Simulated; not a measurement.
# H_i (6-fold void) in AlH3 (R-3c), charge +1, part 2 of 2

How does the lattice of AlH3 (R-3c) respond to H_i (6-fold void) at charge +1, and which states lie at the filling edge? The model is a cell of 64 host atoms with 1 H put in.

Plane-wave PAW DFT, PBEsol; relaxation and single points of a defect supercell at fixed charge in a uniform background.

So far. Step 2 (Geometry, PBEsol): Among the atoms that came to bonding distance: H65–H22 0.80 Å (from 1.71).

## 3. Single point

Level of this step: plane-wave PAW DFT, PBEsol; single point of a charged defect supercell on the structure relaxed with PBEsol.

This run also reports how far each state near the gap is spread.

File qp1.point/input.yaml:

```yaml
crystal:
  checkpoint: "../qp1.relax.run"
  host: checkpoint
total_charge: 1
basis:
  ecutwfc: 420
  xc_grid: 2
hamiltonian:
  xc: pbesol
kpoints:
  mp_grid: { grid: [1, 1, 1], shift: [0.25, 0.25, 0.25] }
scf:
  occupations: { method: fixed }
  max_iter: 80
output:
  forces: true
  eigenvalues: true
  charged_corrections:
    epsilon: [4.97, 4.97, 5.17]
    static_epsilon: [11.61, 11.61, 14.44]
    defect_position: [0.090567, 0.090567, 0.090567]
  eigenstates: { localisation: true }
  populations: true
  band_densities: [{ bands: [v1, v1] }, { bands: [c1, c1] }]
  write_density: true
  write_potential: true
  volumetric_format: npy
  elf: true
checkpoint:
  read: "../qp1.relax.run"
  write: "../qp1.point.run"
  compress: false
  write_wavefunctions: false
  write_every: 100000
```

Run with:

```bash
$ dft run input.yaml --threads 2 --pin off --max-ram 3768MiB --backend cpu --events-out ev --progress --plain --runs-dir out
```

Numbers of over 12 decimals in the logs are rounded to 6 here.

The program printed:

```text
[...]
crystal.checkpoint: the structure is that of <dir>, a `relax` run, at its step 14: its result, under pbesol at a charge of 1 e; 65 atoms read, 0 with a starting moment; crystal.structure_sha256 for this input is
[...]
Crystal: 65 atoms, lattice volume = 513.518 Å³
Basis set: ecut = 420 eV, 10017 PW (Γ), exchange–correlation on 128×128×128 points (8 copies of the dense FFT grid, shifted against one another)
Bands: 113, of which v1, the nominal top of the filled ones, is band 48 counted from 1 (47 counted from 0)
Symmetry: 1 space group operations
[...]
k-points: 1
[...]
SCF iter   1: F=—  HF=-9161.158298 eV  |F-HF|=—  |Δ(HF+E_count)|=         —  Δρ=7.45e-7  dr2=4.09e-9  ethr=1.34e-11  ⟨swp⟩=3.0  Hψ=236  notcnv=0
[...]
SCF iter   2: F=-9161.158298 eV  HF=-9161.158298 eV  |F-HF|=8.28e-10  |Δ(HF+E_count)|=   1.14e-9  Δρ=4.42e-7  dr2=1.31e-9  ethr=4.26e-12  ⟨swp⟩=6.0  Hψ=310  notcnv=0
SCF 1 converged in 2 iterations: F = -9161.158298 eV  dr2 = 1.31e-9
[...]
SCF converged after 2 iterations
Free energy (F): -9161.158298 eV
[...]
Internal energy: -9161.158298 eV  (E = F + TS)
E sigma→0 (E₀):  -9161.158298 eV
Fermi energy:    1.427440 eV
[...]
--- Forces (eV/Å), atoms counted from 1 ---
  atom   1  Al    -0.00277609    -0.00081694     0.00408420
  atom   2  Al     0.00240412     0.00321916    -0.00509418
  [... 6 atoms left out ...]
  atom   9  Al     0.00242419     0.00312935    -0.00180030
  [... 5 atoms left out ...]
  atom  15  H     -0.00148256     0.00127974    -0.00122192
  atom  16  H      0.00157787    -0.00137846     0.00048743
  [... 2 atoms left out ...]
  atom  19  H     -0.00237408     0.00028129    -0.00319970
  [... 2 atoms left out ...]
  atom  22  H     -0.00155558    -0.00017274    -0.00907578
  [... 10 atoms left out ...]
  atom  33  Al    -0.00602709     0.00003592    -0.00163431
  [... 2 atoms left out ...]
  atom  36  H      0.00283045     0.00071843     0.00268430
  atom  37  H      0.00125125     0.00211490     0.00214021
  [... 27 atoms left out ...]
  atom  65  H      0.00271125     0.00041393     0.00929752
  max |Σ_I F_I| component: 1.22e-5 eV/Å
[...]
F Makov-Payne    = n/a  (the rows are of the electrons' constant alone; dft place-levels tells what screens the charge)
[...]
--- Band table (eV) ---
[...]
--- Löwdin populations: 65 sites ---
  site symbol       q [e]
     0     Al      2.2941
     1     Al      2.2940
  [... 6 atoms left out ...]
     8     Al      2.2878
  [... 5 atoms left out ...]
    14      H      1.2133
    15      H      1.2065
  [... 2 atoms left out ...]
    18      H      1.2097
  [... 2 atoms left out ...]
    21      H      0.9286
  [... 10 atoms left out ...]
    32     Al      2.3008
  [... 2 atoms left out ...]
    35      H      1.2090
    36      H      1.2133
  [... 27 atoms left out ...]
    64      H      0.9283
  spilling = 0.009128 (of n_electrons = 96.000000)
--- Band densities, each state counted as filled ---
  window                                       electrons  max residual (eV)  cut levels
  bands: [v1, v1]                               2.000000            6.8e-10           0
  bands: [c1, c1]                               2.000000             1.6e-5           0
```

Wall time 4.3 s (2 threads of Intel Xeon Platinum 8259CL at 2.50GHz (Skylake/Cascade Lake), shared host); peak memory 0.69 GiB; 7.6 s of CPU time.

From eigenstates.tsv, first k-point; energies on the run's zero. The participation number counts the atoms that a state is spread over, of 65; bands count from 0.

| spin | band | energy (eV) | occupation | participation | largest share on | share |
| --- | --- | --- | --- | --- | --- | --- |
| both | 42 | 0.985 | 2.00 | 44.0 | H13 | 0.04 |
| both | 43 | 1.028 | 2.00 | 47.1 | H31 | 0.04 |
| both | 44 | 1.246 | 2.00 | 34.0 | H28 | 0.05 |
| both | 45 | 1.345 | 2.00 | 40.3 | H61 | 0.04 |
| both | 46 | 1.420 | 2.00 | 28.9 | H14 | 0.08 |
| both | 47 | 1.427 | 2.00 | 40.7 | H11 | 0.04 |
| both | 48 | 4.598 | 0.00 | 48.9 | Al10 | 0.04 |
| both | 49 | 5.021 | 0.00 | 60.5 | Al57 | 0.03 |
| both | 50 | 5.221 | 0.00 | 60.9 | Al50 | 0.03 |
| both | 51 | 5.226 | 0.00 | 59.3 | Al34 | 0.03 |
| both | 52 | 5.931 | 0.00 | 58.3 | Al25 | 0.03 |

Under PBEsol at one point at (¼, ¼, ¼), the highest filled state is spread over 41 of 65 atoms, and the lowest empty one, 3.17 eV above it, is spread over 49 of 65 atoms.

Valence electrons by atom (Löwdin), nearest atoms first, with the excess over far atoms of the same element, which can also hold differences between inequivalent host sites (the log counts sites from 0):

| atom | distance from the centre (Å) | electrons | excess |
| --- | --- | --- | --- |
| H22 | 1.31 | 0.929 | -0.274 |
| H65 | 1.66 | 0.928 | -0.275 |
| H37 | 1.71 | 1.213 | 0.010 |
| H15 | 1.71 | 1.213 | 0.010 |
| H36 | 1.77 | 1.209 | 0.006 |
| H16 | 1.84 | 1.207 | 0.004 |
| H19 | 1.87 | 1.210 | 0.007 |
| Al2 | 2.15 | 2.294 | 0.001 |

Smooth density of the highest filled band in the ac plane at fractional y = 0.091, through the centre, with atoms of H within 0.45 Å of it.

Values in units of 1e-2 Å⁻³, 13 rows by 16 columns, each cell a mean:
```
0.8 0.7 0.1 0.3 2.4 3.8 1.3 0.2 0.3 0.2 0.0 0.2 1.0 1.6 0.5 0.2
0.3 0.7 0.4 0.1 0.5 1.2 0.8 0.2 0.2 0.4 0.2 0.0 0.2 0.5 0.4 0.1
0.0 0.1 0.1 0.1 0.4 0.5 0.2 0.0 0.1 0.2 0.1 0.1 0.0 0.1 0.1 0.0
0.0 0.0 0.0 0.1 0.5 1.7 1.0 0.1 0.1 0.1 0.1 0.0 0.0 0.1 0.0 0.0
0.0 0.0 0.1 0.1 0.1 0.9 1.3 0.4 0.1 0.0 0.0 0.0 0.0 0.0 0.0 0.0
0.0 0.0 0.1 0.4 0.6 0.3 0.2 0.2 0.1 0.0 0.0 0.2 0.4 0.3 0.1 0.0
0.3 0.1 0.1 0.5 2.4 2.4 0.6 0.2 0.5 0.3 0.0 0.3 1.5 1.9 0.5 0.1
0.3 0.4 0.1 0.1 1.1 2.4 1.1 0.3 0.6 0.8 0.2 0.1 0.7 1.8 0.8 0.1
0.1 0.2 0.2 0.1 0.2 0.4 0.3 0.1 0.1 0.3 0.3 0.1 0.2 0.5 0.3 0.1
0.0 0.1 0.1 0.1 0.2 0.4 0.2 0.0 0.0 0.1 0.1 0.1 0.2 0.5 0.2 0.0
0.0 0.0 0.0 0.0 0.1 0.6 0.5 0.1 0.1 0.0 0.0 0.0 0.2 0.6 0.6 0.1
0.0 0.0 0.0 0.1 0.2 0.1 0.2 0.1 0.1 0.0 0.0 0.1 0.1 0.2 0.2 0.1
0.2 0.1 0.1 0.5 1.6 1.1 0.2 0.1 0.1 0.0 0.0 0.3 0.8 0.6 0.1 0.1
```
Columns run along a (9.3 Å), rows up along c (9.3 Å). Atoms in or near the plane, at fractional coordinates: H at (0.37, 0.20), H at (0.30, 0.45), H at (0.38, 0.70), H at (0.30, 0.95), H at (0.88, 0.20), H at (0.80, 0.45), H at (0.86, 0.73), H at (0.79, 0.96).

Smooth density of the lowest empty band in the ac plane at fractional y = 0.091, through the centre, with atoms of H within 0.45 Å of it.

Ten steps, logarithmic in the rise over the least value, from '0' (0.01 × 1e-2 Å⁻³) to '9' (2.27 × 1e-2 Å⁻³), each cell a mean:
```
98731344678888751244456888
99751455457888863245544688
88852466534678874246664468
77752467763357765246775336
46541367775314554225676522
23431146776520233213566542
11221024676541001101355542
11111001355432100012334321
00111123455421000013456542
41011234677653001013577776
64102235788876400223578887
87402335789888630233578988
98622445689988862355568999
99743565568999874356655899
99853577645789875357775479
88752578752478875257887436
56652478875235664236888642
24542257886412443114688763
33333125776530022101467654
33333212455431000000135543
01222233344310000001345542
41012235666642000001467776
75201235778775300111368888
87511235688887630233357889
```
Columns run along a (9.3 Å), rows up along c (9.3 Å). Atoms in or near the plane, at fractional coordinates: H at (0.37, 0.20), H at (0.30, 0.45), H at (0.38, 0.70), H at (0.30, 0.95), H at (0.88, 0.20), H at (0.80, 0.45), H at (0.86, 0.73), H at (0.79, 0.96).

ELF in the ac plane at fractional y = 0.091, through the centre, with atoms of H within 0.45 Å of it. It is the smooth field of the valence electrons, not physical close to the nuclei.

Values, 13 rows by 16 columns, each cell a mean:
```
0.64 0.75 0.32 0.35 0.93 1.00 0.83 0.22 0.59 0.68 0.27 0.30 0.89 0.99 0.85 0.21
0.34 0.69 0.62 0.23 0.41 0.77 0.79 0.34 0.32 0.64 0.51 0.18 0.35 0.67 0.70 0.29
0.19 0.26 0.22 0.18 0.47 0.52 0.29 0.12 0.20 0.26 0.18 0.19 0.63 0.64 0.29 0.10
0.07 0.21 0.12 0.09 0.74 0.98 0.83 0.25 0.08 0.23 0.13 0.10 0.74 0.99 0.87 0.25
0.07 0.04 0.04 0.04 0.32 0.88 0.99 0.71 0.10 0.04 0.05 0.05 0.27 0.79 0.95 0.61
0.16 0.05 0.04 0.38 0.56 0.45 0.59 0.53 0.16 0.04 0.04 0.40 0.65 0.48 0.33 0.27
0.61 0.47 0.13 0.52 0.98 0.95 0.57 0.16 0.44 0.38 0.12 0.48 0.98 0.98 0.63 0.16
0.60 0.84 0.50 0.22 0.73 0.97 0.90 0.32 0.52 0.82 0.53 0.21 0.67 0.96 0.92 0.38
0.16 0.32 0.35 0.20 0.30 0.47 0.48 0.22 0.23 0.40 0.46 0.22 0.27 0.44 0.43 0.17
0.30 0.49 0.22 0.17 0.75 0.83 0.45 0.09 0.14 0.26 0.13 0.12 0.63 0.86 0.55 0.12
0.13 0.42 0.40 0.11 0.61 0.99 0.95 0.42 0.05 0.09 0.08 0.04 0.48 0.97 0.98 0.55
0.15 0.04 0.05 0.10 0.23 0.59 0.87 0.62 0.10 0.02 0.03 0.16 0.26 0.51 0.85 0.73
0.27 0.14 0.06 0.55 0.89 0.70 0.38 0.24 0.25 0.13 0.07 0.59 0.93 0.75 0.38 0.25
```
Columns run along a (9.3 Å), rows up along c (9.3 Å). Atoms in or near the plane, at fractional coordinates: H at (0.37, 0.20), H at (0.30, 0.45), H at (0.38, 0.70), H at (0.30, 0.95), H at (0.88, 0.20), H at (0.80, 0.45), H at (0.86, 0.73), H at (0.79, 0.96).

## 4. A variation

The same structure is run with another model, to see what that does to the forces and levels; the change is named below.

File qp1.try1/input.yaml:

```yaml
crystal:
  lattice:
    - [4.3454533, 2.50884866, 7.85045451]
    - [-4.3454533, 2.50884866, 7.85045451]
    - [0.0, -5.01769723, 7.85045454]
  atoms:
    - { symbol: Al, position: [0.25093583, 0.25046577, 0.24734139] }
    - { symbol: Al, position: [6.405e-05, 0.00046295, -0.00260337] }
[... 6 atom lines left out ...]
    - { symbol: Al, position: [0.25072116, 0.2506917, 0.74678232] }
[... 5 atom lines left out ...]
    - { symbol: H, position: [0.29916291, 0.12291807, 0.9496955] }
    - { symbol: H, position: [0.04848268, 0.2016585, 0.87385166] }
    - { symbol: Al, position: [0.27464153, 0.71430111, 0.23634887] }
[... 1 atom line left out ...]
    - { symbol: H, position: [0.20535646, 0.86893161, 0.04827523] }
[... 2 atom lines left out ...]
    - { symbol: H, position: [0.08052647, 0.98742256, 0.26430972] }
[... 10 atom lines left out ...]
    - { symbol: Al, position: [0.7486631, 0.25355167, 0.24554876] }
[... 2 atom lines left out ...]
    - { symbol: H, position: [0.88345238, 0.04540441, 0.20265229] }
    - { symbol: H, position: [0.95179796, 0.29818128, 0.1248521] }
[... 1 atom line left out ...]
    - { symbol: H, position: [0.80164222, 0.12388561, 0.44990757] }
[... 25 atom lines left out ...]
    - { symbol: H, position: [0.17017054, -0.01607906, 0.26006251] }
  host:
    repeats: [2, 2, 2]
    atoms:
      - { symbol: Al, position: [0.5, 0.5, 0.5] }
      - { symbol: Al, position: [0.0, 0.0, 0.0] }
      # ... 6 more atoms of the perfect host
total_charge: 1
basis:
  ecutwfc: 420
  xc_grid: 2
hamiltonian:
  xc: pbesol
  pseudopotentials: { kind: paw, source: jth }
kpoints:
  mp_grid: { grid: [1, 1, 1], shift: [0.25, 0.25, 0.25] }
scf:
  occupations: { method: fixed }
  algorithm: density_mixing
  max_iter: 80
output:
  forces: true
  eigenvalues: true
  charged_corrections:
    epsilon: [4.97, 4.97, 5.17]
    static_epsilon: [11.61, 11.61, 14.44]
    defect_position: [0.090567, 0.090567, 0.090567]
```

The program printed:

```text
Error: inconsistent input (hamiltonian.pseudopotentials.source, hamiltonian.xc, hamiltonian.pseudopotentials.xc_functional): this build's library has no table of `source: jth` for `kind: paw` and the PBEsol files: it has one for `kind: paw` and the PBE files, [...]
```

Run time: 0.03 s. Hardware: 2 threads; peak memory 0.05 GiB.

The input was rejected at the start.

The program's message: “Error: inconsistent input (hamiltonian.pseudopotentials.source, hamiltonian.xc, hamiltonian.pseudopotentials.xc_functional): this build's library has no table of `source: jth` for `kind: paw` and the …”

What was changed: scf.algorithm = "density_mixing" and hamiltonian.pseudopotentials = {"kind": "paw", "source": "jth"}.

From the caveats of place-levels on the PBEsol run of this state at one point at (¼, ¼, ¼), each cut to its opening words:

- charge +1: how wide its charge is, is not read beside other atoms or cores, and a band state would take no correction
- charge +1: its alignment with the host at atomic sites is doubtful: the bonds of the host's hydrogens, which are not read, differ in the charged cell from the host's by [...]

## 5. Outcome

- charge: +1
- total moment: none, the run has no spin polarisation
- energy gained in the first finished relaxation of this state as set up: 3.57 eV, from the start as set up
- largest displacement from the places given at the start: 1.65 Å
- neighbours of H65: H 0.80, H 1.93, Al 2.20, Al 2.22, H 2.24, H 2.25, H 2.25 Å
- correction by place-levels, image charge and alignment (PBEsol): 0.24 eV
- highest filled state at the first k-point: spread over 41 of 65 atoms
- lowest empty state at the first k-point: 3.17 eV above it, spread over 49 of 65 atoms

In words: At charge +1 the cell relaxes by 3.57 eV from its start (a figure that depends in part on that start) in its first finished relaxation; after the last one (PBEsol) atoms stand up to 1.65 Å from the places given at the start; at the first k-point the highest filled state is spread over 41 of 65 atoms and the lowest empty one lies 3.17 eV above it. place-levels (PBEsol) holds charge +1 at 0 μB, and puts (+1/0) at 2.84 eV (no change of the lowest state) above the valence top, with a gap of 2.33 eV. The energy fell by 3.568 eV from the randomly displaced start; against the sites as typed, H65 ends farthest off, by 1.65 Å, once the mean shift is taken out. H65 ends 1.66 Å from where it was put, so the defect's name tells the start alone. Keep in mind: one k-point off the zone centre stands for the whole zone; the images are only 8.7 Å apart; PBEsol makes the gap too small and tends to spread out bound carriers.

[Logs are printed without paths, hosts, clocks, repeated set-up lines and the standing remarks that a program may print on its own settings, such as how far it seeks lower states.]

[Hosts, paths, dates, database ids (printed as entryN), source tags and the programs' standing remarks are cut or masked in the printed files.]

[A defect's name tells the site on which it was built; relaxed atoms can leave that site.]

[For some hosts the program warned that the k-mesh of the response run may be too coarse for force constants and the static dielectric constant; such warnings are not shown here.]
